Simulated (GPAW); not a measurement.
The Li K edge of atom 4 in LiAl3 (Pm-3m), with 12 Al at 2.83 Å (cuboctahedral, site symmetry m-3m), was computed in 3 ways: excited-electron core hole (neutral cell), half core hole and no core hole. Program and functional: GPAW, LDA, Gaussian full width 0.9 eV up to 4 eV, rising linearly to 3.5 eV at 25 eV; cells of 4 and 16 atoms (the run without a hole in the smaller).

Each run is counted from its own lowest empty level or Fermi level and scaled to a mean of 1 over its first 20 eV.

| E (eV) | run 1 | run 2 | run 3 |
| --- | --- | --- | --- |
| -2.0 | 0.00 | 0.00 | 0.00 |
| -1.5 | 0.00 | 0.00 | 0.00 |
| -1.0 | 0.00 | 0.00 | 0.00 |
| -0.5 | 0.05 | 0.03 | 0.05 |
| 0.0 | 0.30 | 0.17 | 0.20 |
| 0.5 | 0.63 | 0.38 | 0.30 |
| 1.0 | 0.79 | 0.49 | 0.35 |
| 1.5 | 0.96 | 0.57 | 0.46 |
| 2.0 | 1.24 | 0.63 | 0.51 |
| 2.5 | 1.19 | 0.80 | 0.51 |
| 3.0 | 0.79 | 0.85 | 0.56 |
| 3.5 | 0.94 | 0.68 | 0.64 |
| 4.0 | 1.20 | 0.81 | 0.67 |
| 4.5 | 0.95 | 0.88 | 0.64 |
| 5.0 | 0.85 | 0.73 | 0.67 |
| 5.5 | 1.16 | 0.75 | 0.65 |
| 6.0 | 1.47 | 0.93 | 0.63 |
| 6.5 | 1.57 | 1.11 | 0.77 |
| 7.0 | 1.56 | 1.24 | 0.99 |
| 7.5 | 1.49 | 1.26 | 1.08 |
| 8.0 | 1.39 | 1.29 | 1.05 |
| 8.5 | 1.29 | 1.34 | 1.02 |
| 9.0 | 1.18 | 1.36 | 1.10 |
| 9.5 | 1.07 | 1.31 | 1.24 |
| 10.0 | 0.95 | 1.19 | 1.29 |
| 10.5 | 0.88 | 1.05 | 1.20 |
| 11.0 | 0.89 | 0.97 | 1.06 |
| 11.5 | 0.97 | 0.97 | 0.96 |
| 12.0 | 1.06 | 1.04 | 0.97 |
| 12.5 | 1.14 | 1.12 | 1.06 |
| 13.0 | 1.16 | 1.19 | 1.16 |
| 13.5 | 1.12 | 1.23 | 1.21 |
| 14.0 | 1.05 | 1.24 | 1.22 |
| 14.5 | 1.02 | 1.23 | 1.24 |
| 15.0 | 1.01 | 1.24 | 1.29 |
| 15.5 | 1.01 | 1.27 | 1.36 |
| 16.0 | 0.98 | 1.29 | 1.45 |
| 16.5 | 0.91 | 1.27 | 1.52 |
| 17.0 | 0.81 | 1.22 | 1.55 |
| 17.5 | 0.71 | 1.12 | 1.53 |
| 18.0 | 0.62 | 1.01 | 1.48 |
| 18.5 | 0.55 | 0.90 | 1.40 |
| 19.0 | 0.49 | 0.79 | 1.31 |
| 19.5 | 0.44 | 0.70 | 1.19 |
| 20.0 | 0.40 | 0.61 | 1.05 |
| 20.5 | 0.36 | 0.53 | 0.90 |
| 21.0 | 0.33 | 0.46 | 0.76 |
| 21.5 | 0.30 | 0.41 | 0.64 |
| 22.0 | 0.29 | 0.37 | 0.56 |
| 22.5 | 0.29 | 0.35 | 0.50 |
| 23.0 | 0.29 | 0.34 | 0.46 |
| 23.5 | 0.29 | 0.33 | 0.43 |
| 24.0 | 0.30 | 0.33 | 0.41 |
| 24.5 | 0.30 | 0.33 | 0.40 |
| 25.0 | 0.30 | 0.32 | 0.39 |
| 25.5 | 0.30 | 0.32 | 0.37 |
| 26.0 | 0.30 | 0.31 | 0.36 |
| 26.5 | 0.31 | 0.31 | 0.34 |
| 27.0 | 0.31 | 0.30 | 0.32 |
| 27.5 | 0.32 | 0.30 | 0.31 |
| 28.0 | 0.32 | 0.30 | 0.29 |
| 28.5 | 0.34 | 0.29 | 0.27 |
| 29.0 | 0.36 | 0.30 | 0.26 |
| 29.5 | 0.39 | 0.30 | 0.25 |
| 30.0 | 0.44 | 0.33 | 0.25 |

Q: Which run is which?

Run 1: excited-electron core hole (neutral cell) (area from −2 to 6 eV 5.9, main maxima 2.2 eV (1.30), 4.0 eV (1.20), 6.6 eV (1.58) and 12.9 eV (1.16)). Run 2: half core hole (area from −2 to 6 eV 4.1, main maxima 2.8 eV (0.87), 4.4 eV (0.89), 9.0 eV (1.36) and 16.1 eV (1.29)). Run 3: no core hole (area from −2 to 6 eV 3.3, main maxima 5.2 eV (0.68), 7.6 eV (1.08), 9.9 eV (1.29) and 17.1 eV (1.55)). With each curve scaled to its own mean, the area from −2 to 6 eV with the hole is 5.9 against 3.3, and the centre of weight from −1 to 20 eV moves by -2.5 eV: the hole pulls the absorber's empty states down.

Measured cost of this study's runs, whether or not they are used above (GPAW, LDA, LiAl3, cutoff 500 eV), all on 4 MPI ranks of Arm Neoverse V2, shared host:

| run | atoms | k-mesh | spectrum's k-mesh | empty bands | core hole | wall time |
| --- | --- | --- | --- | --- | --- | --- |
| SCF | 4 | 6×6×6 | – | – | – | 3.3 s |
| core-level spectrum | 4 | 9×9×9 | 8×8×8 | 41 | – | 12 s |
| core-level spectrum | 16 | 5×5×5 | 6×6×6 | 154 | XCH | 2.3 min |
| core-level spectrum | 16 | 5×5×5 | 6×6×6 | 154 | HCH | 2.3 min |

[Hosts, paths, dates, database ids (printed as entryN), source tags and the programs' standing remarks are cut or masked in the printed files.]

[Lists of maxima count a maximum above −3 eV only where it reaches 4 % of the highest in the window and stands out from its surroundings by 2 % of it (1.5 % where it reaches 55 %); shoulders and weaker maxima are passed over, and of the rest the first, up to two pre-edge ones and the few strongest are named.]
